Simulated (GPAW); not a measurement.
## Dielectric function and optical constants of CaF2 (Fluorite)

Wanted: where CaF2 (Fluorite) starts to absorb, how strongly, and its refractive index.

Program: GPAW 26.7.0. Level of theory: DFT, LDA, plane-wave PAW (GPAW data sets), scalar-relativistic, RPA, optical limit. Results are calculated unless marked as measured.

## (1) The starting structure

Symmetry: Fm-3m, No. 225, cubic system. Conventional cell: a = 5.462 Å, b = 5.462 Å, c = 5.462 Å, α = 90.00°, β = 90.00°, γ = 90.00°. Ca has 8 F at 2.37 Å nearest. Nearest to F lie 4 Ca at 2.37 Å. Farther neighbours and most contacts between anions are not listed.

## (2) Ground state

First the ground state: is it a metal or has it a gap?

This step: DFT, LDA, plane-wave PAW (GPAW data sets), scalar-relativistic, ground state (GPAW 26.7.0).

File gs.py:

```python
from ase import Atoms
from ase.dft.bandgap import bandgap
from gpaw import GPAW, PW, FermiDirac

atoms = Atoms(['Ca', 'F', 'F'],
              cell=[[0.000000000000, 2.731000000000, 2.731000000000],
                    [2.731000000000, 0.000000000000, 2.731000000000],
                    [2.731000000000, 2.731000000000, 0.000000000000]],
              scaled_positions=[[0.000000000000, 0.000000000000, 0.000000000000],
                                [0.750000000000, 0.750000000000, 0.750000000000],
                                [0.250000000000, 0.250000000000, 0.250000000000]],
              pbc=[True, True, True])
atoms.calc = GPAW(mode=PW(500), xc='LDA', kpts={'size': (7, 7, 7), 'gamma': True},
                  occupations=FermiDirac(0.05), maxiter=150, txt='gs.txt')
print('energy (eV)', atoms.get_potential_energy())
print('Fermi level (eV)', atoms.calc.get_fermi_level())
print('valence electrons', atoms.calc.get_number_of_electrons())
print('gap (eV)', bandgap(atoms.calc, output=None)[0])
print('direct gap (eV)', bandgap(atoms.calc, direct=True, output=None)[0])
atoms.calc.write('gs.gpw')
```

Run with:

```
$ OMP_NUM_THREADS=1 python gs.py
```

Numbers of over 12 decimals in the logs are rounded to 6 here.

The program printed:

```text
__  _  _
 | _ |_)|_||  |
 |__||  | ||/\| - 26.7.0

Versions:
  Python: 3.12.14
  ASE:    3.29.0
  Numpy:  2.5.5
  Scipy:  1.18.1
  Libxc:  7.0.0

Input parameters:
  mode=PW(ecut=500.0),
  kpts=MonkhorstPack(size=(7, 7, 7), gamma=True),
  maxiter=150,
  occupations=Occupations(name='fermi-dirac', width=0.05, fixmagmom=False),
  xc=XC(name='LDA')

Diagonalizing LCAO Hamiltonian
Converting LCAO to pw mode

                    F

           F

       Ca

Atoms  # Å, Bohr magnetons
|   | symbol |        x |        y |        z |    initial magnetic moments |
| 0 |     Ca | 0.000000 | 0.000000 | 0.000000 | ( 0.0000,  0.0000,  0.0000) |
| 1 |      F | 4.096500 | 4.096500 | 4.096500 | ( 0.0000,  0.0000,  0.0000) |
| 2 |      F | 1.365500 | 1.365500 | 1.365500 | ( 0.0000,  0.0000,  0.0000) |

Unit cell  # Å
| periodic |        x |        y |        z |  lengths |    angles |
|      yes | 0.000000 | 2.731000 | 2.731000 | 3.862217 | 60.000000 |
|      yes | 2.731000 | 0.000000 | 2.731000 | 3.862217 | 60.000000 |
|      yes | 2.731000 | 2.731000 | 0.000000 | 3.862217 | 60.000000 |

Number of symmetries: 48
Symmetry operations  # r_c * U_cc + t_c -> r_c
|    | kind |            matrix            |
|  0 |  σ   |  1, 0, 0,  1, 0,-1,  1,-1, 0 |
|  1 |  C2  |  1, 0, 0,  1,-1, 0,  1, 0,-1 |
|  2 |  E   |  1, 0, 0,  0, 1, 0,  0, 0, 1 |
|  3 |  σ   |  1, 0, 0,  0, 0, 1,  0, 1, 0 |
|  4 |  C4  |  1, 0,-1,  1, 0, 0,  1,-1, 0 |
|  5 |  S6  |  1, 0,-1,  1,-1, 0,  1, 0, 0 |
|  6 |  σ   |  1, 0,-1,  0, 1,-1,  0, 0,-1 |
|  7 |  C3  |  1, 0,-1,  0, 0,-1,  0, 1,-1 |
|  8 |  S6  |  1,-1, 0,  1, 0, 0,  1, 0,-1 |
|  9 |  C4  |  1,-1, 0,  1, 0,-1,  1, 0, 0 |
| 10 |  C3  |  1,-1, 0,  0,-1, 1,  0,-1, 0 |
| 11 |  σ   |  1,-1, 0,  0,-1, 0,  0,-1, 1 |
| 12 |  σ   |  0, 1, 0,  1, 0, 0,  0, 0, 1 |
| 13 |  C4  |  0, 1, 0,  0, 1,-1, -1, 1, 0 |
| 14 |  C3  |  0, 1, 0,  0, 0, 1,  1, 0, 0 |
| 15 |  S6  |  0, 1, 0, -1, 1, 0,  0, 1,-1 |
| 16 |  C2  |  0, 1,-1,  1, 0,-1,  0, 0,-1 |
| 17 |  σ   |  0, 1,-1,  0, 1, 0, -1, 1, 0 |
| 18 |  S4  |  0, 1,-1,  0, 0,-1,  1, 0,-1 |
| 19 |  C4  |  0, 1,-1, -1, 1, 0,  0, 1, 0 |
| 20 |  C3  |  0, 0, 1,  1, 0, 0,  0, 1, 0 |
| 21 |  σ   |  0, 0, 1,  0, 1, 0,  1, 0, 0 |
| 22 |  S6  |  0, 0, 1,  0,-1, 1, -1, 0, 1 |
| 23 |  C4  |  0, 0, 1, -1, 0, 1,  0,-1, 1 |
| 24 |  S4  |  0, 0,-1,  1, 0,-1,  0, 1,-1 |
| 25 |  C3  |  0, 0,-1,  0, 1,-1,  1, 0,-1 |
| 26 |  C2  |  0, 0,-1,  0,-1, 0, -1, 0, 0 |
| 27 |  S6  |  0, 0,-1, -1, 0, 0,  0,-1, 0 |
| 28 |  S4  |  0,-1, 1,  1,-1, 0,  0,-1, 0 |
| 29 |  C4  |  0,-1, 1,  0, 0, 1, -1, 0, 1 |
| 30 |  C2  |  0,-1, 1,  0,-1, 0,  1,-1, 0 |
| 31 |  σ   |  0,-1, 1, -1, 0, 1,  0, 0, 1 |
| 32 |  C3  |  0,-1, 0,  1,-1, 0,  0,-1, 1 |
| 33 |  S6  |  0,-1, 0,  0, 0,-1, -1, 0, 0 |
| 34 |  S4  |  0,-1, 0,  0,-1, 1,  1,-1, 0 |
| 35 |  C2  |  0,-1, 0, -1, 0, 0,  0, 0,-1 |
| 36 |  C2  | -1, 1, 0,  0, 1, 0,  0, 1,-1 |
| 37 |  S6  | -1, 1, 0,  0, 1,-1,  0, 1, 0 |
| 38 |  S4  | -1, 1, 0, -1, 0, 1, -1, 0, 0 |
| 39 |  C3  | -1, 1, 0, -1, 0, 0, -1, 0, 1 |
| 40 |  S6  | -1, 0, 1,  0, 0, 1,  0,-1, 1 |
| 41 |  C2  | -1, 0, 1,  0,-1, 1,  0, 0, 1 |
| 42 |  C3  | -1, 0, 1, -1, 1, 0, -1, 0, 0 |
| 43 |  S4  | -1, 0, 1, -1, 0, 0, -1, 1, 0 |
| 44 |  C2  | -1, 0, 0,  0, 0,-1,  0,-1, 0 |
| 45 |  i   | -1, 0, 0,  0,-1, 0,  0, 0,-1 |
| 46 |  σ   | -1, 0, 0, -1, 1, 0, -1, 0, 1 |
| 47 |  C2  | -1, 0, 0, -1, 0, 1, -1, 1, 0 |

BZ-sampling:
  Number of BZ points: 343
  Number of IBZ points: 20

  Monkhorst-Pack size: [7, 7, 7]
  Monkhorst-Pack shift: [0, 0, 0]

K-points  # in reciprocal-cell coordinates
|     |                                coordinates |     weight |
|   0 | (  0.00000000,   0.00000000,   0.00000000) | 0.00291545 |
|   1 | (  0.14285714,   0.14285714,   0.00000000) | 0.01749271 |
|   2 | (  0.14285714,   0.14285714,   0.14285714) | 0.02332362 |
|   3 | (  0.28571429,   0.14285714,   0.14285714) | 0.03498542 |
|   4 | (  0.28571429,   0.28571429,   0.00000000) | 0.01749271 |
|   5 | (  0.28571429,   0.28571429,   0.14285714) | 0.06997085 |
|   6 | (  0.28571429,   0.28571429,   0.28571429) | 0.02332362 |
|   7 | (  0.42857143,  -0.28571429,  -0.28571429) | 0.03498542 |
|   8 | (  0.42857143,   0.28571429,  -0.42857143) | 0.13994169 |
|   9 | (  0.42857143,   0.28571429,  -0.28571429) | 0.06997085 |
| ... |                                            |            |
|  19 | (  0.42857143,   0.42857143,   0.42857143) | 0.02332362 |

Plane wave coefficients: 1047
Cutoff: 500.0 eV

Spin-components: 1 (collinear spins)
Bands:           13
Projectors:      15
Spin-degeneracy: 2
Datatype:        complex128

Parallelization:
  kpt:    1
  domain: 1
  band:   1

Density:
  Valence electrons: 24.0
  Components: 1
  Grid points: [20 20 20]
  Charge: 0.0  # |e|

Potential:
  Grid points: [20 20 20]

species:
  Ca:
    name:    Calcium
    id:
    Z:       20.0
    valence: 10
    core:    10
    charge:  0.0  # [|e|]
    compensation charges:
      type: gauss
      rc: 0.37  # [Å]
      lmax: 2
    cutoffs:
      filter: 2.10  # [Å]
      core: 1.17  # [Å]
    projectors
    | kind |    occ | energy [eV] | rcut [Å] |
    |   3s |  2.000 |     -46.826 |    1.175 |
    |   4s |  2.000 |      -3.864 |    1.175 |
    |   3p |  6.000 |     -27.986 |    1.154 |
    |    p |        |      -0.774 |    1.154 |
    |    d |        |       0.000 |    0.937 |

    Using partial waves for Ca as LCAO basis

  F:
    name:    Fluorine
    id:
    Z:       9.0
    valence: 7
    core:    2
    charge:  0.0  # [|e|]
    compensation charges:
      type: gauss
      rc: 0.20  # [Å]
      lmax: 2
    cutoffs:
      filter: 1.14  # [Å]
      core: 0.74  # [Å]
    projectors
    | kind |    occ | energy [eV] | rcut [Å] |
    |   2s |  2.000 |     -29.647 |    0.635 |
    |   2p |  5.000 |     -11.293 |    0.635 |
    |    s |        |      -2.435 |    0.635 |
    |    p |        |      15.918 |    0.635 |
    |    d |        |       0.000 |    0.635 |

    Using partial waves for F as LCAO basis

Reference energy: -23864.330439  # eV

eigensolver:
  PPCG
  Converge bands: occupied
  niter=2

density mixing:
  MSR1-Mixer
  Pratt-step length: 0.05
  Maximum mixing coefficient: 0.75
  Old densities: 10
  SVD Regularization: 0.005
  Good broyden scale: 1.0
  Trust region scale: 1.0
  Backstep threshold: 4.0
  History deletion threshold: 6.0
  Fourier metric: weight=20.0, sigma=0.015

occupation numbers:
  Fermi-Dirac:
    width: 0.0500  # eV

poisson solver:
  ecut: 4000.0  # eV

xc functional:
  name: None

convergence criteria:
- Maximum [total energy] change in last 3 cyles: 0.0005 eV / valence electron
- Maximum integral of absolute [dens]ity change: 0.0001 electrons / valence electron
- Maximum integral of absolute [eigenst]ate change: 4e-08 eV^2 / valence electron
maximum number of iterations: 150

SCF iterations
|iter     |      energy | eigst |  dens |
|iter:   1||  -19.550484 | -0.07 |       |
|iter:   2||  -19.361821 | -1.76 | -1.15 |
|iter:   3||  -18.773625 | -0.48 | -1.19 |
|iter:   4||  -18.766069 | -2.32 | -1.60 |
|iter:   5||  -18.765941c| -3.47 | -1.93 |
|iter:   6||  -18.765976c| -4.71 | -3.01 |
|iter:   7||  -18.765980c| -6.23 | -3.39 |
|iter:   8||  -18.765980c| -7.52c| -4.53c|

Converged in 8 steps
SCF loop duration: 3.416 s (0.427 s/step)
Energy contributions relative to reference atoms: (reference = -23864.330439)

Energy contributions:
  Kinetic:          15.329765
  Coulomb:         -14.489621
  Zero:             -0.188019
  External:          0.000000
  Xc:              -19.418105
  Entropy:          -0.000000
  Spinorbit:         0.000000
  ----------------------------
  Free energy:     -18.765980
  Extrapolated:    -18.765980

dipole moment: (-18.080664, -18.080664, -18.080664)  # |e|*Ang

Fermi level: 2.923
Eigenvalues  # (at kpt = [0.000, 0.000, 0.000])
| band index |      eig [eV] | occ [0-2] |
|          0 |       -34.970 |     2.000 |
|        ... |               |           |
|          4 |       -16.187 |     2.000 |
|          5 |       -16.187 |     2.000 |
|          6 |        -1.617 |     2.000 |
|          7 |        -1.617 |     2.000 |
|          8 |        -1.617 |     2.000 |
|          9 |         0.290 |     2.000 |
|         10 |         0.290 |     2.000 |
|         11 |         0.290 |     2.000 |
|         12 |         7.442 |     0.000 |

Gap: 6.931 eV
Transition (v -> c):
  (s=0, k=15, n=11, [0.43, 0.43, -0.14]) -> (s=0, k=0, n=12, [0.00, 0.00, 0.00])
Direct/indirect transitions are different
Direct gap: 7.152 eV
Transition at: (s=0, k=0, n=11, [0.00, 0.00, 0.00])

--- standard output ---
energy (eV) -18.765980
Fermi level (eV) 2.923103
valence electrons 24.0
gap (eV) 6.931194
direct gap (eV) 7.152018
```

Run time: 5.2 s. Hardware: 1 thread of Arm Neoverse V1, shared host; peak memory 0.13 GiB.

Read-outs, printed or worked out from the files:

| Item | Value |
| --- | --- |
| energy | -18.77 eV |
| Fermi energy | 2.923 eV |
| gap on the k-mesh | 6.931 eV |
| direct gap on the mesh | 7.152 eV |
| electrons | 24 |

There is a gap, 6.93 eV on this mesh (points off the mesh can give less), so no carriers' term is needed.

## (3) Bands for the response

The response needs many more empty bands than the density does.

This step: DFT, LDA, plane-wave PAW (GPAW data sets), scalar-relativistic, bands at fixed density (GPAW 26.7.0).

File nscf.py:

```python
from ase.dft.bandgap import bandgap
from gpaw import GPAW, FermiDirac

calc = GPAW('gs.gpw').fixed_density(kpts={'size': (10, 10, 10), 'gamma': True}, nbands=39, convergence={'bands': 33},
                                    occupations=FermiDirac(0.001), txt='nscf.txt')
print('gap (eV)', bandgap(calc, output=None)[0])
print('direct gap (eV)', bandgap(calc, direct=True, output=None)[0])
print('top band over the Fermi level (eV)', min(calc.get_eigenvalues(kpt=k)[32] for k in range(len(calc.get_ibz_k_points()))) - calc.get_fermi_level())
calc.write('full.gpw', mode='all')
```

Run with:

```
$ OMP_NUM_THREADS=1 python nscf.py
```

The program printed:

```text
Diagonalizing LCAO Hamiltonian
Converting LCAO to pw mode
convergence criteria:
- Maximum integral of absolute [eigenst]ate change: 4e-08 eV^2 / valence electron
maximum number of iterations: 150

SCF iterations
|iter     |      energy | eigst |  dens |
|iter:   1||             | +3.33 |       |
|iter:   2||             | +1.69 |       |
|iter:   3||             | +0.54 |       |
|iter:   4||             | -0.37 |       |
|iter:   5||             | -1.26 |       |
|iter:   6||             | -2.09 |       |
|iter:   7||             | -3.03 |       |
|iter:   8||             | -3.85 |       |
|iter:   9||             | -4.78 |       |
|iter:  10||             | -5.72 |       |
|iter:  11||             | -6.77 |       |
|iter:  12||             | -7.49c|       |
SCF steps: 12
  __  _  _
 | _ |_)|_||  |
 |__||  | ||/\| - 26.7.0

Versions:
  Python: 3.12.14
  ASE:    3.29.0
  Numpy:  2.5.5
  Scipy:  1.18.1
  Libxc:  7.0.0

Input parameters:
  mode=PW(ecut=500.0),
  convergence={'bands': 33},
  gpts=array([20, 20, 20]),
  kpts=MonkhorstPack(size=(10, 10, 10), gamma=True),
  maxiter=150,
  nbands=39,
  occupations=Occupations(name='fermi-dirac', width=0.001, fixmagmom=False),
  parallel={},
  xc=XC(name='LDA')

--- standard output ---
gap (eV) 6.903771
direct gap (eV) 7.152018
top band over the Fermi level (eV) 30.395571
```

Run time: 36 s. Hardware: 1 thread; peak memory 0.18 GiB.

Read-outs, printed or worked out from the files:

```
gap on the k-mesh : 6.904 eV
```

## (4) Dielectric function, RPA

Local fields let the induced charge screen the field inside the cell, which as a rule lowers ε, most along directions where the density is uneven.

This step: DFT, LDA, plane-wave PAW (GPAW data sets), scalar-relativistic, RPA, optical limit (GPAW 26.7.0).

File df.py:

```python
from gpaw.response.df import DielectricFunction

df = DielectricFunction('full.gpw', frequencies={'type': 'nonlinear', 'domega0': 0.03, 'omega2': 8},
                        ecut=50,
                        eta=0.15,
                        nbands=33,
                        txt='df.txt')
for direction in ['x', 'z']:
    df.get_dielectric_function(xc='RPA', direction=direction, filename=f'df_{direction}.csv')
```

Run with:

```
$ OMP_NUM_THREADS=1 python df.py
```

The program printed:

```text
Using integrator: PointIntegrator
NonLinearFrequencyDescriptor(from 0.000 to 70.925 eV, 507 points)
Nonperiodic BCs:  [False False False]
Using integrator: PointIntegrator
NonLinearFrequencyDescriptor(from 0.000 to 70.925 eV, 507 points)
Nonperiodic BCs:  [False False False]

Calculating chi0 body with:
    Ground state adapter containing:
    Number of spins: 1
    Number of kpoints: 1000
    Number of irreducible kpoints: 47
    Number of completely occupied states: 12
    Number of partially occupied states: 12

    Linear response parametrization:
    q_c: [0.0, 0.0, 0.0]
    Number of frequency points: 507
    Planewave cutoff: 50.0
    Number of bands: 33
    Number of planewaves: 27
    Broadening (eta): 0.15

Integrating chi0 body.

Symmetries of q_c:
    Direct symmetries (Uq -> q): 48
    Indirect symmetries (TUq -> q): 0
In total 48 allowed symmetries.

47 groups of equivalent kpoints. 95.3% reduction.

Integral kind: spectral function

Calculating chi0 optical extensions with:
    Ground state adapter containing:
    Number of spins: 1
    Number of kpoints: 1000
    Number of irreducible kpoints: 47
    Number of completely occupied states: 12
    Number of partially occupied states: 12

    Linear response parametrization:
    Number of frequency points: 507
    Planewave cutoff: 50.0
    Number of bands: 33
    Number of planewaves: 27
    Broadening (eta): 0.15
Integrating chi0 head and wings.

Symmetries of q_c:
    Direct symmetries (Uq -> q): 48
    Indirect symmetries (TUq -> q): 0
In total 48 allowed symmetries.

47 groups of equivalent kpoints. 95.3% reduction.

Integral kind: spectral function wings
```

It took 6.8 s on 1 thread; peak memory 0.21 GiB.

This step gave:

```
electronic dielectric constant ε∞, mean over x, y and z (by symmetry where fewer were run) : 2.24
main peak of Im epsilon, first axis                                                        : 10.10 eV
```

(Continued in part 2 of 2.)

[Machine, clock and banner lines and Python warnings are left out of the logs.]

[Logs are printed without paths, hosts, clocks, repeated set-up lines and the standing remarks that a program may print on its own settings, such as how far it seeks lower states.]

[Hosts, paths, dates, database ids (printed as entryN), source tags and the programs' standing remarks are cut or masked in the printed files.]
